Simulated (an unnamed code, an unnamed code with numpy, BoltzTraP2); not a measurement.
# How the level of theory moves the band edges of AlN, part 2 of 2

Which level of theory is worth its cost for the band edges of AlN?

unnamed code; DFT LDA, scalar-relativistic, plane waves, PAW (the session's first sound run).

So far, gap on the ground-state mesh (eV): step 2 (the cell as tabulated, LDA) 4.21; step 5 (effective masses, PBE) 4.18; step 6 (ground state, PBEsol) 4.10; step 7 (curvature at the band edges, PBEsol) 4.10; step 8 (self-consistent run, r2SCAN) 4.83.

The database entry behind the starting cell differs from later determinations by our own check (inner coordinate u about 0.002 short), so it need not match the best structure at ambient conditions.

### 9. Effective masses, r2SCAN

Level of this step: DFT r2SCAN, scalar-relativistic, plane waves, PAW (unnamed code).

Against step 7, at the same geometry, the functional and the cutoff change.

Input file input.yaml:

```yaml
crystal:
  lattice:
    - [3.1129999527, 0.0, 0.0]
    - [-1.5564999763, 2.695937041, 0.0]
    - [0.0, 0.0, 4.981]
  atoms:
    - { symbol: Al, position: [0.3333333333, 0.6666666667, -0.0009330494] }
    - { symbol: Al, position: [0.6666666667, 0.3333333333, 0.4990669506] }
    - { symbol: "N", position: [0.3333333333, 0.6666666667, 0.3809330494] }
    - { symbol: "N", position: [0.6666666667, 0.3333333333, 0.8809330494] }
kpoints:
  mp_grid: { grid: [9, 9, 6] }
hamiltonian:
  xc: r2scan
scf:
  occupations: { method: gaussian, width: 0.01 }
  n_extra_bands: 10
output:
  eigenvalues: true
  eigenstates:
    kpoints:
      - [0.0, 0.0, 0.0]
      - [0.003963595, -0.001981797, 0.0]
      - [0.0, 0.003432574, 0.0]
      - [0.0, 0.0, 0.006342006]
      - [0.002802685, 0.001025854, 0.0]
      - [0.002802685, -0.003828538, 0.0]
      - [0.002802685, -0.001401342, 0.004484476]
      - [0.002802685, -0.001401342, -0.004484476]
      [... 204 more points cut here ...]
checkpoint:
  read: start.run
  write: ck
  compress: false
  write_wavefunctions: false
  write_every: 100000
```

The cutoff isn't typed and follows the default for these files.

Started as:

```
> dft run input.yaml --threads 4 --pin off --max-ram 9216MiB --backend cpu --events-out ev --progress --plain --runs-dir out
```

Numbers of over 12 decimals in the logs are rounded to 6 here.

Log:

```text
[...]
Crystal: 4 atoms, lattice volume = 41.803 Å³
Basis set: ecut = 500 eV, 1087 PW (Γ), exchange–correlation on 96×96×160 points (64 copies of the dense FFT grid, shifted against one another)
Bands: 18, of which v1, the nominal top of the filled ones, is band 8 counted from 1 (7 counted from 0)
Symmetry: 12 space group operations
[...]
k-points: 48 of 486 (time reversal used)
[...]
--- Band table (eV; the first three rows and the last of 48) ---
  k-point 0: bands = [... 4 lower, 5.9894, 6.6553, 6.6553, 6.8903, 11.7203, 14.3522, 18.4530, 18.8841, ... 6 higher]
  k-point 1: bands = [... 4 lower, 6.0316, 6.2927, 6.6083, 6.6083, 12.2146, 14.4119, 18.2690, 18.8448, ... 6 higher]
  k-point 2: bands = [... 4 lower, 6.1487, 6.1487, 6.4816, 6.4816, 13.2000, 14.4427, 17.9829, 18.8882, ... 6 higher]
  k-point 47: bands = [... 4 lower, 2.9767, 2.9767, 6.0754, 6.0754, 15.0227, 15.0227, 15.5026, 15.5026, ... 6 higher]
[key lines of the parts left out:]
SCF converged after 2 iterations
Free energy (F): -1856.969731 eV
Fermi energy:    9.305310 eV
```

The job ended after 3.4 s (4 threads of Intel Xeon Platinum 8488C (Sapphire Rapids), shared host; peak memory 0.48 GiB).

Numbers from this step:

```
gap                             : 4.83 eV
least direct gap at the extrema : 4.83 eV
```

Principal masses from central differences at 0.008 and 0.03 1/Å; none where several bands meet, where no mass tensor could be fitted or where the gap at the point is too small for a parabola. Band extrema:

```csv
band,point,k1,k2,k3,valleys in the zone,degeneracy,E - E_VBM (eV),direct gap there (eV),m1 (m_e),m2 (m_e),m3 (m_e),DOS mass of one valley (m_e),conductivity mass (m_e),non-parabolicity (1/eV)
conduction,Γ,0,0,0,1,1,4.83,4.83,0.296,0.307,0.307,0.304,0.304,-
conduction,"(0,-0.5,0.33)",0,-0.5,0.3333,6,1,5.618,6.724,0.404,0.445,0.796,0.523,0.502,-
conduction,K,0.3333,0.3333,0,2,1,5.692,8.102,0.393,0.646,0.646,0.547,0.531,-
valence,Γ,0,0,0,1,1,0,4.83,0.252,4.44,4.44,1.7,0.678,-
```

The gap goes from 4.21 eV at the first level to 4.83 eV.

### 10. Ground state, LDA with spin–orbit coupling

This step: DFT LDA, spin-orbit coupling, plane waves, PAW (unnamed code).

input.yaml, the sections that differ from step 9:

```yaml
hamiltonian:
  xc: lda
  pseudopotentials: { kind: paw_fr }
scf:
  occupations: { method: gaussian, width: 0.01 }
output:
  forces: true
  stress: true
  eigenvalues: true
  populations: true
magnetization:
  noncollinear: true
  spin_orbit: true
# crystal, kpoints: as in step 9
# checkpoint: removed
```

Log:

```text
[...]
non-collinear run that drives no moment, with spin-orbit: no starting moment large enough to seed its density (crystal.atoms[].spin), no starting occupations that ask for one, no magnetisation constraint and no magnetic field, so the semilocal B_xc is pinned to zero
Crystal: 4 atoms, lattice volume = 41.803 Å³
Basis set: ecut = 420 eV, 809 PW (Γ)
[...]
k-point 2: bands = [... 12 lower, 6.4529, 6.4529, 6.4665, 6.4665, 12.4764, 12.4764, 13.5409, 13.5409, ... 4 higher]
  k-point 47: bands = [... 12 lower, 6.0489, 6.0489, 6.0531, 6.0531, 14.1342, 14.1342, 14.1423, 14.1423, ... 4 higher]
--- Löwdin populations: 4 sites ---
  site symbol       q [e]
     0     Al      1.9326
     1     Al      1.9326
     2      N      6.0035
     3      N      6.0035
  spilling = 0.007985 (of n_electrons = 16.000000)
[key lines of the parts left out:]
SCF converged after 7 iterations
Magnetization: |M| = 0.0000 μB,  M = (+0.0000, +0.0000, +0.0000) μB
Free energy (F): -1779.703500 eV
Fermi energy:    8.957841 eV
P = ⅓ Tr σ = -4.6897 GPa (-46.897 kbar)
```

The job ended after 2.3 s (4 threads; peak memory 0.5 GiB; 8.3 s of CPU time).

Numbers from this step:

```
free energy                         : -1779.7035 eV
pressure                            : -4.690 GPa
energy per atom                     : -444.9259 eV
gap on the ground-state mesh        : 4.211 eV
direct gap on the ground-state mesh : 4.211 eV
```

For the gap on the ground-state mesh, step 4 gave 4.18 eV; this run, with LDA spin-orbit, gives 4.21 eV.

### 11. Effective masses, LDA with spin–orbit coupling

input.yaml, the sections that differ from step 10:

```yaml
scf:
  occupations: { method: gaussian, width: 0.01 }
  n_extra_bands: 20
output:
  eigenvalues: true
  eigenstates:
    kpoints:
      - [0.0, 0.0, 0.0]
      - [0.003963595, -0.001981797, 0.0]
      - [0.0, 0.003432574, 0.0]
      - [0.0, 0.0, 0.006342006]
      - [0.002802685, 0.001025854, 0.0]
      - [0.002802685, -0.003828538, 0.0]
      - [0.002802685, -0.001401342, 0.004484476]
      - [0.002802685, -0.001401342, -0.004484476]
      [... 204 more points cut here ...]
checkpoint:
  read: start.run
  write: ck
  compress: false
  write_wavefunctions: false
  write_every: 100000
# crystal, kpoints, hamiltonian, magnetization: as in step 10
```

Log:

```text
[...]
Crystal: 4 atoms, lattice volume = 41.803 Å³
Basis set: ecut = 420 eV, 809 PW (Γ)
Bands: 36, of which v1, the nominal top of the filled ones, is band 16 counted from 1 (15 counted from 0)
Symmetry: 12 space group operations + 12 with time reversal
[...]
k-points: 48 of 486 (time reversal used)
Projection manifold: j_resolved (fully-relativistic pseudo-atomic orbitals)
[...]
k-point 0: bands = [... 12 lower, 6.6374, 6.6374, 6.8526, 6.8526, 11.0631, 11.0631, 13.3841, 13.3841, ... 16 higher]
  k-point 1: bands = [... 12 lower, 6.5781, 6.5781, 6.5910, 6.5910, 11.5458, 11.5458, 13.4571, 13.4571, ... 16 higher]
  k-point 2: bands = [... 12 lower, 6.4529, 6.4529, 6.4665, 6.4665, 12.4764, 12.4764, 13.5409, 13.5409, ... 16 higher]
  k-point 47: bands = [... 12 lower, 6.0489, 6.0489, 6.0531, 6.0531, 14.1342, 14.1342, 14.1423, 14.1423, ... 16 higher]
[key lines of the parts left out:]
SCF converged after 2 iterations
Magnetization: |M| = 0.0000 μB,  M = (+0.0000, +0.0000, +0.0000) μB
Free energy (F): -1779.703500 eV
Fermi energy:    8.957845 eV
```

It took 10 s on 4 threads; peak memory 0.59 GiB.

This step gave:

| Property | Result |
| --- | --- |
| gap | 4.210 eV |
| valence splittings | 0.2151, 0.2284 eV below the top, at the valence-band maximum |
| least direct gap at the extrema | 4.210 eV |

Principal masses from central differences at 0.008 and 0.03 1/Å; none where several bands meet, where no mass tensor could be fitted or where the gap at the point is too small for a parabola; none for the valence maximum, since another band lies close below it and the curvature changes within a few kT or between the two step lengths. Band extrema:

```csv
band,point,k1,k2,k3,valleys in the zone,degeneracy,E - E_VBM (eV),direct gap there (eV),m1 (m_e),m2 (m_e),m3 (m_e),DOS mass of one valley (m_e),conductivity mass (m_e),non-parabolicity (1/eV)
conduction,Γ,0,0,0,1,2,4.21,4.21,0.299,0.31,0.31,0.306,0.306,-
conduction,"(0,-0.5,0.34)",0,-0.5,0.3355,6,2,4.848,5.935,0.4,0.441,0.816,0.524,0.501,-
conduction,K,0.3333,0.3333,0,2,2,4.916,7.318,0.394,0.641,0.642,0.545,0.53,-
valence,Γ,0,0,0,1,2,0,4.21,-,-,-,-,-,-
```

The gap goes from 4.21 eV at the first level to 4.21 eV, with spin–orbit coupling as the only change.

### 12. Self-consistent run, r2SCAN with spin–orbit coupling

The same cell under r2SCAN with spin–orbit coupling, with the cutoff that its files recommend.

This step: DFT r2SCAN, spin-orbit coupling, plane waves, PAW (unnamed code).

input.yaml, the sections that differ from step 11:

```yaml
hamiltonian:
  xc: r2scan
  pseudopotentials: { kind: paw_fr }
scf:
  occupations: { method: gaussian, width: 0.01 }
output:
  forces: true
  stress: true
  eigenvalues: true
  populations: true
# crystal, kpoints, magnetization: as in step 11
# checkpoint: removed
```

Log:

```text
[...]
Crystal: 4 atoms, lattice volume = 41.803 Å³
Basis set: ecut = 500 eV, 1087 PW (Γ), exchange–correlation on 96×96×160 points (64 copies of the dense FFT grid, shifted against one another)
Bands: 24, of which v1, the nominal top of the filled ones, is band 16 counted from 1 (15 counted from 0)
Symmetry: 12 space group operations + 12 with time reversal
[...]
k-point 2: bands = [... 12 lower, 6.4750, 6.4750, 6.4881, 6.4881, 13.2002, 13.2002, 14.4429, 14.4429, ... 4 higher]
  k-point 47: bands = [... 12 lower, 6.0734, 6.0734, 6.0775, 6.0775, 15.0189, 15.0189, 15.0264, 15.0264, ... 4 higher]
--- Löwdin populations: 4 sites ---
  site symbol       q [e]
     0     Al      1.8502
     1     Al      1.8502
     2      N      6.0795
     3      N      6.0795
  spilling = 0.008795 (of n_electrons = 16.000000)
[key lines of the parts left out:]
SCF converged after 7 iterations
Magnetization: |M| = 0.0000 μB,  M = (+0.0000, +0.0000, +0.0000) μB
Free energy (F): -1856.627247 eV
Fermi energy:    9.305578 eV
P = ⅓ Tr σ = -0.9641 GPa (-9.641 kbar)
```

The job ended after 4.7 s (4 threads; peak memory 0.64 GiB).

Numbers from this step:

| Quantity | Value |
| --- | --- |
| free energy | -1856.6272 eV |
| pressure | -0.9641 GPa |
| energy per atom | -464.1568 eV |
| gap on the ground-state mesh | 4.830 eV |
| direct gap on the ground-state mesh | 4.830 eV |

Against step 10 (now r2SCAN spin-orbit and cutoff 500 eV), the gap on the ground-state mesh goes from 4.21 to 4.83 eV and the pressure goes from -4.69 GPa to -0.964 GPa. The first move goes the expected way: in the generalised Kohn-Sham scheme the meta-GGA's τ-dependent potential widens gaps.

### 13. Effective masses, r2SCAN with spin–orbit coupling

Against step 11, at the same geometry, the functional and the cutoff change.

input.yaml, the sections that differ from step 12:

```yaml
scf:
  occupations: { method: gaussian, width: 0.01 }
  n_extra_bands: 20
output:
  eigenvalues: true
  eigenstates:
    kpoints:
      - [0.0, 0.0, 0.0]
      - [0.003963595, -0.001981797, 0.0]
      - [0.0, 0.003432574, 0.0]
      - [0.0, 0.0, 0.006342006]
      - [0.002802685, 0.001025854, 0.0]
      - [0.002802685, -0.003828538, 0.0]
      - [0.002802685, -0.001401342, 0.004484476]
      - [0.002802685, -0.001401342, -0.004484476]
      [... 204 more points cut here ...]
checkpoint:
  read: start.run
  write: ck
  compress: false
  write_wavefunctions: false
  write_every: 100000
# crystal, kpoints, hamiltonian, magnetization: as in step 12
```

Log:

```text
[...]
Crystal: 4 atoms, lattice volume = 41.803 Å³
Basis set: ecut = 500 eV, 1087 PW (Γ), exchange–correlation on 96×96×160 points (64 copies of the dense FFT grid, shifted against one another)
Bands: 36, of which v1, the nominal top of the filled ones, is band 16 counted from 1 (15 counted from 0)
Symmetry: 12 space group operations + 12 with time reversal
[...]
k-point 0: bands = [... 12 lower, 6.6615, 6.6615, 6.8907, 6.8907, 11.7205, 11.7205, 14.3523, 14.3523, ... 16 higher]
  k-point 1: bands = [... 12 lower, 6.6022, 6.6022, 6.6146, 6.6146, 12.2149, 12.2149, 14.4121, 14.4121, ... 16 higher]
  k-point 2: bands = [... 12 lower, 6.4750, 6.4750, 6.4881, 6.4881, 13.2002, 13.2002, 14.4429, 14.4429, ... 16 higher]
  k-point 47: bands = [... 12 lower, 6.0734, 6.0734, 6.0775, 6.0775, 15.0190, 15.0190, 15.0264, 15.0264, ... 16 higher]
[key lines of the parts left out:]
SCF converged after 2 iterations
Magnetization: |M| = 0.0000 μB,  M = (+0.0000, +0.0000, +0.0000) μB
Free energy (F): -1856.627247 eV
Fermi energy:    9.305593 eV
```

Run time: 17 s. Hardware: 4 threads; peak memory 0.76 GiB; 65 s of CPU time.

This step gave:

```
gap                             : 4.830 eV
valence splittings              : 0.2291, 0.2419 eV below the top, at the valence-band maximum
least direct gap at the extrema : 4.830 eV
```

Principal masses from central differences at 0.008 and 0.03 1/Å; none where several bands meet, where no mass tensor could be fitted or where the gap at the point is too small for a parabola. Band extrema:

```csv
band,point,k1,k2,k3,valleys in the zone,degeneracy,E - E_VBM (eV),direct gap there (eV),m1 (m_e),m2 (m_e),m3 (m_e),DOS mass of one valley (m_e),conductivity mass (m_e),non-parabolicity (1/eV)
conduction,Γ,0,0,0,1,2,4.83,4.83,0.296,0.308,0.308,0.304,0.304,-
conduction,"(0,-0.5,0.33)",0,-0.5,0.3333,6,2,5.618,6.723,0.404,0.445,0.796,0.523,0.502,-
conduction,K,0.3333,0.3333,0,2,2,5.691,8.099,0.393,0.646,0.646,0.547,0.531,-
valence,Γ,0,0,0,1,2,0,4.83,0.252,4.39,4.39,1.69,0.678,-
```

The gap goes from 4.21 eV at the first level to 4.83 eV.

### 14. The levels side by side

This step: a comparison of the levels above (unnamed code with numpy post-processing).

Conductivity masses. Electrons: from the curvature at the edge. Holes: thermal values at 300 K, over all valleys and branches. CPU times add up the ground-state, band and mass runs of each level on shared hosts; where the first level's ground state is a relaxation, they do not compare like with like.

```csv
level,gap (eV),VBM,CBM,electron conductivity mass (mₑ),hole conductivity mass (mₑ),CPU (s)
"LDA, PAW",4.211,Γ,Γ,0.306,0.996,35
"PBE, PAW",4.185,Γ,Γ,0.298,0.948,24
"PBEsol, PAW",4.105,Γ,Γ,0.295,0.935,24
"r2SCAN, PAW",4.830,Γ,Γ,0.304,0.969,39
"LDA, spin-orbit coupling, PAW",4.210,Γ,Γ,0.306,1.01,109
"r2SCAN, spin-orbit coupling, PAW",4.830,Γ,Γ,0.304,0.972,185
```

### 15. Results

| Item | Value |
| --- | --- |
| LDA, PAW | gap 4.21 eV, Γ to Γ, electron conductivity mass 0.306 mₑ |
| PBE, PAW | gap 4.18 eV, Γ to Γ, electron conductivity mass 0.298 mₑ |
| PBEsol, PAW | gap 4.10 eV, Γ to Γ, electron conductivity mass 0.295 mₑ |
| r2SCAN, PAW | gap 4.83 eV, Γ to Γ, electron conductivity mass 0.304 mₑ |
| LDA, spin-orbit coupling, PAW | gap 4.21 eV, Γ to Γ, electron conductivity mass 0.306 mₑ |
| r2SCAN, spin-orbit coupling, PAW | gap 4.83 eV, Γ to Γ, electron conductivity mass 0.304 mₑ |

In words: The electron mass moves less than the gap (0.29 to 0.31 mₑ), so the choice among these levels matters little for it. At the common cell the levels leave pressures from -4.7 to 3.7 GPa; each relaxed on its own would give another gap. Spin–orbit coupling changes the gap by 0.00 eV. Every level here is semilocal, and such functionals tend to give gaps that are too small, so their spread is no measure of the error. All levels share one cell, so the differences come from the level of theory, with the cutoffs and files that go with it.

[Launcher and loader lines and one remark on files are left out of these logs.]

[Logs are printed without paths, hosts, clocks, repeated set-up lines and the standing remarks that a program may print on its own settings, such as how far it seeks lower states.]

[Hosts, paths, dates, database ids (printed as entryN), source tags and the programs' standing remarks are cut or masked in the printed files.]
